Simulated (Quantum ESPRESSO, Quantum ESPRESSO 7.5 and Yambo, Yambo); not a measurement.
**Quasiparticle gap of TlBr (Pm-3m) in Yambo**

Wanted: ground state, empty states, screening and self-energy for TlBr (Pm-3m).

Calculated with Quantum ESPRESSO 7.5 and Yambo 5.3.0; PBE and many-body steps on it, plane waves.

**1. The structure**

It takes space group Pm-3m (No. 221, cubic). Conventional cell: a = 3.980 Å, b = 3.980 Å, c = 3.980 Å, α = 90.00°, β = 90.00°, γ = 90.00°. Nearest to Tl lie 8 Br at 3.45 Å. Nearest to Br lie 8 Tl at 3.45 Å. Farther neighbours and most contacts between anions are not listed.

The cell and positions come from the Crystallography Open Database and are kept as given unless a step says otherwise.

**2. Ground state**

This step: Quantum ESPRESSO 7.5; DFT, PBE with spin-orbit coupling, plane waves, norm-conserving pseudopotentials.

The ground-state density comes first.

The input, pw.in:

```
&control
  calculation = 'scf'
  prefix = 'x'
  outdir = 'o'
  pseudo_dir = 'pseudo'
/
&system
  ibrav = 0
  nat = 2
  ntyp = 2
  ecutwfc = 54.0
  nbnd = 30
  force_symmorphic = .true.
  noncolin = .true.
  lspinorb = .true.
/
&electrons
  conv_thr = 1e-10
  electron_maxstep = 80
  mixing_beta = 0.5
/
ATOMIC_SPECIES
  Tl 204.38 Tl.upf
  Br 79.904 Br.upf
CELL_PARAMETERS angstrom
  3.9800000000 0.0000000000 0.0000000000
  0.0000000000 3.9800000000 0.0000000000
  0.0000000000 0.0000000000 3.9800000000
ATOMIC_POSITIONS crystal
  Tl 0.0000000000 0.0000000000 0.0000000000
  Br 0.5000000000 0.5000000000 0.5000000000
K_POINTS automatic
  6 6 6 0 0 0
```

The run is started by

```console
$ OMP_NUM_THREADS=1 mpirun -n 4 pw.x -nk 4 -in pw.in > pw.out
```

Log:

```text
Program PWSCF v.7.5 starts

     This program is part of the open-source Quantum ESPRESSO suite
     for quantum simulation of materials; please cite
         "P. Giannozzi et al., J. Phys.:Condens. Matter 21 395502 (2009);
         "P. Giannozzi et al., J. Phys.:Condens. Matter 29 465901 (2017);
         "P. Giannozzi et al., J. Chem. Phys. 152 154105 (2020);
     in publications or presentations arising from this work. More details at
     Message from routine setup:
     using ibrav=0 with symmetry is DISCOURAGED, use correct ibrav instead

     G-vector sticks info

     bravais-lattice index     =            0
     lattice parameter (alat)  =       7.5211  a.u.
     unit-cell volume          =     425.4473 (a.u.)^3
     number of atoms/cell      =            2
     number of atomic types    =            2
     number of electrons       =        20.00
     number of Kohn-Sham states=           30
     kinetic-energy cutoff     =      54.0000  Ry
     charge density cutoff     =     216.0000  Ry
     scf convergence threshold =      1.0E-10
     mixing beta               =       0.5000
     number of iterations used =            8  plain     mixing
     Exchange-correlation= PBE
                           (   1   4   3   4   0   0   0)
     Non magnetic calculation with spin-orbit

     celldm(1)=   7.521110  celldm(2)=   0.000000  celldm(3)=   0.000000
     celldm(4)=   0.000000  celldm(5)=   0.000000  celldm(6)=   0.000000

     crystal axes: (cart. coord. in units of alat)
               a(1) = (   1.000000   0.000000   0.000000 )
               a(2) = (   0.000000   1.000000   0.000000 )
               a(3) = (   0.000000   0.000000   1.000000 )

     reciprocal axes: (cart. coord. in units 2 pi/alat)
               b(1) = (  1.000000  0.000000  0.000000 )
               b(2) = (  0.000000  1.000000  0.000000 )
               b(3) = (  0.000000  0.000000  1.000000 )
     Pseudo is Norm-conserving + core correction, Zval = 13.0
     Generated using ONCVPSP code by D. R. Hamann
     Using radial grid of 2130 points, 10 beta functions with:
     Pseudo is Norm-conserving + core correction, Zval =  7.0
     Generated using ONCVPSP code by D. R. Hamann
     Using radial grid of 1110 points, 10 beta functions with:
     Tl               13.00   204.38000     Tl( 1.00)
     Br                7.00    79.90400     Br( 1.00)

     48 Sym. Ops., with inversion, found

   Cartesian axes

     site n.     atom                  positions (alat units)
         1        Tl     tau(   1) = (   0.0000000   0.0000000   0.0000000  )
         2        Br     tau(   2) = (   0.5000000   0.5000000   0.5000000  )

     number of k points=    20
                       cart. coord. in units 2pi/alat
        k(    1) = (   0.0000000   0.0000000   0.0000000), wk =   0.0046296
        k(    2) = (   0.0000000   0.0000000   0.1666667), wk =   0.0277778
        k(    3) = (   0.0000000   0.0000000   0.3333333), wk =   0.0277778
        k(    4) = (   0.0000000   0.0000000  -0.5000000), wk =   0.0138889
        k(    5) = (   0.0000000   0.1666667   0.1666667), wk =   0.0555556
        k(    6) = (   0.0000000   0.1666667   0.3333333), wk =   0.1111111
        k(    7) = (   0.0000000   0.1666667  -0.5000000), wk =   0.0555556
        k(    8) = (   0.0000000   0.3333333   0.3333333), wk =   0.0555556
        k(    9) = (   0.0000000   0.3333333  -0.5000000), wk =   0.0555556
        k(   10) = (   0.0000000  -0.5000000  -0.5000000), wk =   0.0138889
     [... 8 further rows ...]
        k(   19) = (   0.3333333  -0.5000000  -0.5000000), wk =   0.0277778
        k(   20) = (  -0.5000000  -0.5000000  -0.5000000), wk =   0.0046296

     Dense  grid:    22887 G-vectors     FFT dimensions: (  36,  36,  36)

     Initial potential from superposition of free atoms

     starting charge      19.9944, renormalised to      20.0000
     Starting wfcs are   26 randomized atomic wfcs +    4 random wfcs

     per-process dynamical memory:    42.6 Mb

     Self-consistent Calculation

     iteration #  1     ecut=    54.00 Ry     beta= 0.50

     Threshold (ethr) on eigenvalues was too large:
     Diagonalizing with lowered threshold

     total energy              =    -152.89476845 Ry
     estimated scf accuracy    <       0.05468005 Ry

     iteration #  2     ecut=    54.00 Ry     beta= 0.50

     total energy              =    -152.90869568 Ry
     estimated scf accuracy    <       0.00355099 Ry

     iteration #  3     ecut=    54.00 Ry     beta= 0.50

     total energy              =    -152.90918140 Ry
     estimated scf accuracy    <       0.00045679 Ry

     iteration #  4     ecut=    54.00 Ry     beta= 0.50

     total energy              =    -152.90922546 Ry
     estimated scf accuracy    <       0.00001375 Ry

     iteration #  5     ecut=    54.00 Ry     beta= 0.50

     total energy              =    -152.90922334 Ry
     estimated scf accuracy    <       0.00000765 Ry

     iteration #  6     ecut=    54.00 Ry     beta= 0.50

     total energy              =    -152.90922488 Ry
     estimated scf accuracy    <       0.00000623 Ry

     iteration #  7     ecut=    54.00 Ry     beta= 0.50

     total energy              =    -152.90922503 Ry
     estimated scf accuracy    <       0.00000064 Ry

     iteration #  8     ecut=    54.00 Ry     beta= 0.50

     total energy              =    -152.90922515 Ry
     estimated scf accuracy    <          1.9E-09 Ry

     iteration #  9     ecut=    54.00 Ry     beta= 0.50

     total energy              =    -152.90922516 Ry
     estimated scf accuracy    <          3.8E-09 Ry

     iteration # 10     ecut=    54.00 Ry     beta= 0.50

     End of self-consistent calculation

          k = 0.0000 0.0000 0.0000 (  2897 PWs)   bands (ev):

    -8.4302  -8.4302  -5.9372  -5.9372  -5.9372  -5.9372  -3.7887  -3.7887
    -3.7887  -3.7887  -3.6694  -3.6694   0.7082   0.7082   3.6275   3.6275
     4.1831   4.1831   4.1831   4.1831  11.0055  11.0055  12.3572  12.3572
    12.3572  12.3572  13.1590  13.1590  13.1590  13.1590

          k = 0.0000 0.0000 0.1667 (  2869 PWs)   bands (ev):

    -8.3744  -8.3744  -5.9381  -5.9381  -5.9316  -5.9316  -3.7893  -3.7893
    -3.7756  -3.7756  -3.6809  -3.6809   0.4746   0.4746   3.7733   3.7733
     4.2980   4.2980   4.3170   4.3170  10.0357  10.0357  11.7503  11.7503
    12.5304  12.5304  12.7391  12.7391  13.8920  13.8920

          k = 0.0000 0.0000 0.3333 (  2846 PWs)   bands (ev):

    -8.2574  -8.2574  -5.9400  -5.9400  -5.9220  -5.9220  -3.7934  -3.7934
    -3.7506  -3.7506  -3.7007  -3.7007   0.0277   0.0277   4.1052   4.1052
     4.5463   4.5463   4.7967   4.7967   8.1579   8.1579  10.8824  10.8824
    11.9404  11.9404  12.9974  12.9974  16.1950  16.1950

          k = 0.0000 0.0000-0.5000 (  2874 PWs)   bands (ev):

     [... further k-points ...]

     highest occupied, lowest unoccupied level (ev):     5.3645    6.6152

!    total energy              =    -152.90922516 Ry
     estimated scf accuracy    <          6.4E-11 Ry

     The total energy is the sum of the following terms:
     one-electron contribution =     -30.74132476 Ry
     hartree contribution      =      27.96692552 Ry
     xc contribution           =     -48.48982939 Ry
     ewald contribution        =    -101.64499653 Ry

     convergence has been achieved in  10 iterations

     XML data file, charge density, pseudopotentials, collected wavefunctions

=------------------------------------------------------------------------------=
   JOB DONE.
=------------------------------------------------------------------------------=
```

Run time: 15 s. Hardware: 4 MPI ranks of Arm Neoverse V1, shared host; peak memory 0.38 GiB.

This step gave:

```yaml
total_energy: -2080.4360 eV
gap: 1.251 eV
k_of_the_valence_top: 0, 0, -0.5
k_of_the_conduction_bottom: -0.5, -0.5, -0.5
least_direct_gap: 1.651 eV
```

The gap is indirect, with the least direct gap 0.40 eV higher.

**3. Bands along the symmetry lines**

Levels along a band path, at the cheap level, show where the edges lie and whether the meshes to come will hold them.

The input, pw.in:

```
&control
  calculation = 'bands'
  prefix = 'x'
  outdir = 'o'
  pseudo_dir = 'pseudo'
/
&system
  ibrav = 0
  nat = 2
  ntyp = 2
  ecutwfc = 54.0
  nbnd = 32
  force_symmorphic = .true.
  noncolin = .true.
  lspinorb = .true.
/
&electrons
  conv_thr = 1e-9
  electron_maxstep = 80
  diago_full_acc = .true.
  diago_thr_init = 5e-6
/
ATOMIC_SPECIES
  Tl 204.38 Tl.upf
  Br 79.904 Br.upf
CELL_PARAMETERS angstrom
  3.9800000000 0.0000000000 0.0000000000
  0.0000000000 3.9800000000 0.0000000000
  0.0000000000 0.0000000000 3.9800000000
ATOMIC_POSITIONS crystal
  Tl 0.0000000000 0.0000000000 0.0000000000
  Br 0.5000000000 0.5000000000 0.5000000000
K_POINTS crystal
  50
  0.00000000 0.00000000 0.00000000 1
  0.00000000 0.06250000 0.00000000 1
  0.00000000 0.12500000 0.00000000 1
  0.00000000 0.18750000 0.00000000 1
  0.00000000 0.25000000 0.00000000 1
  0.00000000 0.31250000 0.00000000 1
  0.00000000 0.37500000 0.00000000 1
  0.00000000 0.43750000 0.00000000 1
  0.00000000 0.50000000 0.00000000 1
  0.06250000 0.50000000 0.00000000 1
  0.12500000 0.50000000 0.00000000 1
  0.18750000 0.50000000 0.00000000 1
  0.25000000 0.50000000 0.00000000 1
  0.31250000 0.50000000 0.00000000 1
  0.37500000 0.50000000 0.00000000 1
  0.43750000 0.50000000 0.00000000 1
  0.50000000 0.50000000 0.00000000 1
  0.43750000 0.43750000 0.00000000 1
  0.37500000 0.37500000 0.00000000 1
  0.31250000 0.31250000 0.00000000 1
  0.25000000 0.25000000 0.00000000 1
  0.18750000 0.18750000 0.00000000 1
  0.12500000 0.12500000 0.00000000 1
  0.06250000 0.06250000 0.00000000 1
  0.00000000 0.00000000 0.00000000 1
  0.06250000 0.06250000 0.06250000 1
  0.12500000 0.12500000 0.12500000 1
  0.18750000 0.18750000 0.18750000 1
  0.25000000 0.25000000 0.25000000 1
  0.31250000 0.31250000 0.31250000 1
  0.37500000 0.37500000 0.37500000 1
  0.43750000 0.43750000 0.43750000 1
  0.50000000 0.50000000 0.50000000 1
  0.43750000 0.50000000 0.43750000 1
  0.37500000 0.50000000 0.37500000 1
  0.31250000 0.50000000 0.31250000 1
  0.25000000 0.50000000 0.25000000 1
  0.18750000 0.50000000 0.18750000 1
  0.12500000 0.50000000 0.12500000 1
  0.06250000 0.50000000 0.06250000 1
  0.00000000 0.50000000 0.00000000 1
  0.50000000 0.50000000 0.50000000 1
  0.50000000 0.50000000 0.43750000 1
  0.50000000 0.50000000 0.37500000 1
  0.50000000 0.50000000 0.31250000 1
  0.50000000 0.50000000 0.25000000 1
  0.50000000 0.50000000 0.18750000 1
  0.50000000 0.50000000 0.12500000 1
  0.50000000 0.50000000 0.06250000 1
  0.50000000 0.50000000 0.00000000 1
```

Log:

```text
[banner, memory and clock lines left out]
Program PWSCF v.7.5 starts

     Atomic positions and unit cell read from directory:
     o/x.save/

     Message from routine setup:
     using ibrav=0 with symmetry is DISCOURAGED, use correct ibrav instead

     G-vector sticks info

     bravais-lattice index     =            0
     lattice parameter (alat)  =       7.5211  a.u.
     unit-cell volume          =     425.4473 (a.u.)^3
     number of atoms/cell      =            2
     number of atomic types    =            2
     number of electrons       =        20.00
     number of Kohn-Sham states=           32
     kinetic-energy cutoff     =      54.0000  Ry
     charge density cutoff     =     216.0000  Ry
     Exchange-correlation= PBE
                           (   1   4   3   4   0   0   0)
     Non magnetic calculation with spin-orbit

     celldm(1)=   7.521110  celldm(2)=   0.000000  celldm(3)=   0.000000
     celldm(4)=   0.000000  celldm(5)=   0.000000  celldm(6)=   0.000000

     crystal axes: (cart. coord. in units of alat)
               a(1) = (   1.000000   0.000000   0.000000 )
               a(2) = (   0.000000   1.000000   0.000000 )
               a(3) = (   0.000000   0.000000   1.000000 )

     reciprocal axes: (cart. coord. in units 2 pi/alat)
               b(1) = (  1.000000  0.000000  0.000000 )
               b(2) = (  0.000000  1.000000  0.000000 )
               b(3) = (  0.000000  0.000000  1.000000 )
     Pseudo is Norm-conserving + core correction, Zval = 13.0
     Generated using ONCVPSP code by D. R. Hamann
     Using radial grid of 2130 points, 10 beta functions with:
     Pseudo is Norm-conserving + core correction, Zval =  7.0
     Generated using ONCVPSP code by D. R. Hamann
     Using radial grid of 1110 points, 10 beta functions with:
     Tl               13.00   204.38000     Tl( 1.00)
     Br                7.00    79.90400     Br( 1.00)

     48 Sym. Ops., with inversion, found

   Cartesian axes

     site n.     atom                  positions (alat units)
         1        Tl     tau(   1) = (   0.0000000   0.0000000   0.0000000  )
         2        Br     tau(   2) = (   0.5000000   0.5000000   0.5000000  )

     number of k points=    50
                       cart. coord. in units 2pi/alat
        k(    1) = (   0.0000000   0.0000000   0.0000000), wk =   0.0200000
        k(    2) = (   0.0000000   0.0625000   0.0000000), wk =   0.0200000
        k(    3) = (   0.0000000   0.1250000   0.0000000), wk =   0.0200000
[...]
[... 38 further rows ...]
        k(   49) = (   0.5000000   0.5000000   0.0625000), wk =   0.0200000
        k(   50) = (   0.5000000   0.5000000   0.0000000), wk =   0.0200000

     Dense  grid:    22887 G-vectors     FFT dimensions: (  36,  36,  36)

     The potential is recalculated from file :
     o/x.save/charge-density

     Starting wfcs are   26 randomized atomic wfcs +    6 random wfcs

     Band Structure Calculation

     End of band structure calculation

          k = 0.0000 0.0000 0.0000 (  2897 PWs)   bands (ev):

    -8.4302  -8.4302  -5.9372  -5.9372  -5.9372  -5.9372  -3.7886  -3.7886
    -3.7886  -3.7886  -3.6693  -3.6693   0.7082   0.7082   3.6275   3.6275
     4.1831   4.1831   4.1831   4.1831  11.0055  11.0055  12.3572  12.3572
[...]
k = 0.0000 0.0625 0.0000 (  2865 PWs)   bands (ev):

[...]
k = 0.0000 0.1250 0.0000 (  2857 PWs)   bands (ev):

[...]
k = 0.5000 0.5000 0.0625 (  2828 PWs)   bands (ev):

[...]
k = 0.5000 0.5000 0.0000 (  2832 PWs)   bands (ev):

[...]
2.3987   2.3987   4.5960   4.5960   9.5613   9.5613  10.4769  10.4769
    12.7843  12.7843  13.0350  13.0350  15.6503  15.6504  15.8621  15.8660

     XML data file, pseudopotentials, collected wavefunctions
```

The job ended after 13 s (4 MPI ranks; peak memory 0.27 GiB).

This step gave:

```
gap                        : 1.251 eV
k of the valence top       : 0, 0.5, 0
k of the conduction bottom : 0.5, 0.5, 0.5
least direct gap           : 1.651 eV
```

The gap is 1.251 eV, as in the run before at this level.

Electronic bands along the path, in eV, zero at the top of the highest filled band:

| point | band 17 | band 18 | band 19 | band 20 | band 21 | band 22 | band 23 | band 24 |
| --- | --- | --- | --- | --- | --- | --- | --- | --- |
| Γ | -1.18 | -1.18 | -1.18 | -1.18 | 5.64 | 5.64 | 6.99 | 6.99 |
| halfway | -0.95 | -0.95 | -0.86 | -0.86 | 3.74 | 3.74 | 5.91 | 5.91 |
| X | -0.68 | -0.68 | 0.00 | 0.00 | 1.65 | 1.65 | 5.15 | 5.15 |
| halfway | -1.21 | -1.21 | -0.77 | -0.77 | 3.14 | 3.14 | 4.93 | 4.93 |
| M | -2.97 | -2.97 | -0.77 | -0.77 | 4.20 | 4.20 | 5.11 | 5.11 |
| halfway | -0.99 | -0.99 | -0.38 | -0.38 | 3.31 | 3.31 | 5.25 | 5.25 |
| Γ | -1.18 | -1.18 | -1.18 | -1.18 | 5.64 | 5.64 | 6.99 | 6.99 |
| halfway | -1.75 | -1.75 | -0.61 | -0.61 | 3.59 | 3.59 | 4.80 | 4.80 |
| R | -1.85 | -1.85 | -1.85 | -1.85 | 1.25 | 1.25 | 2.44 | 2.44 |
| halfway | -1.55 | -1.55 | -1.34 | -1.34 | 2.92 | 2.92 | 3.86 | 3.86 |
| X | -0.68 | -0.68 | 0.00 | 0.00 | 1.65 | 1.65 | 5.15 | 5.15 |
| jump to R | -1.85 | -1.85 | -1.85 | -1.85 | 1.25 | 1.25 | 2.44 | 2.44 |
| halfway | -2.50 | -2.50 | -1.41 | -1.41 | 2.71 | 2.71 | 3.67 | 3.67 |
| M | -2.97 | -2.97 | -0.77 | -0.77 | 4.20 | 4.20 | 5.11 | 5.11 |

[end of part 1 of 3]

[Paths, hosts, dates, memory and timing lines, banners, echoed tables and standing remarks are left out of the program output.]

[Logs are printed without paths, hosts, clocks, repeated set-up lines and the standing remarks that a program may print on its own settings, such as how far it seeks lower states.]

[Runs of the session that timed out or met a known fault of the program may be left out.]

[Hosts, paths, dates, database ids (printed as entryN), source tags and the programs' standing remarks are cut or masked in the printed files.]
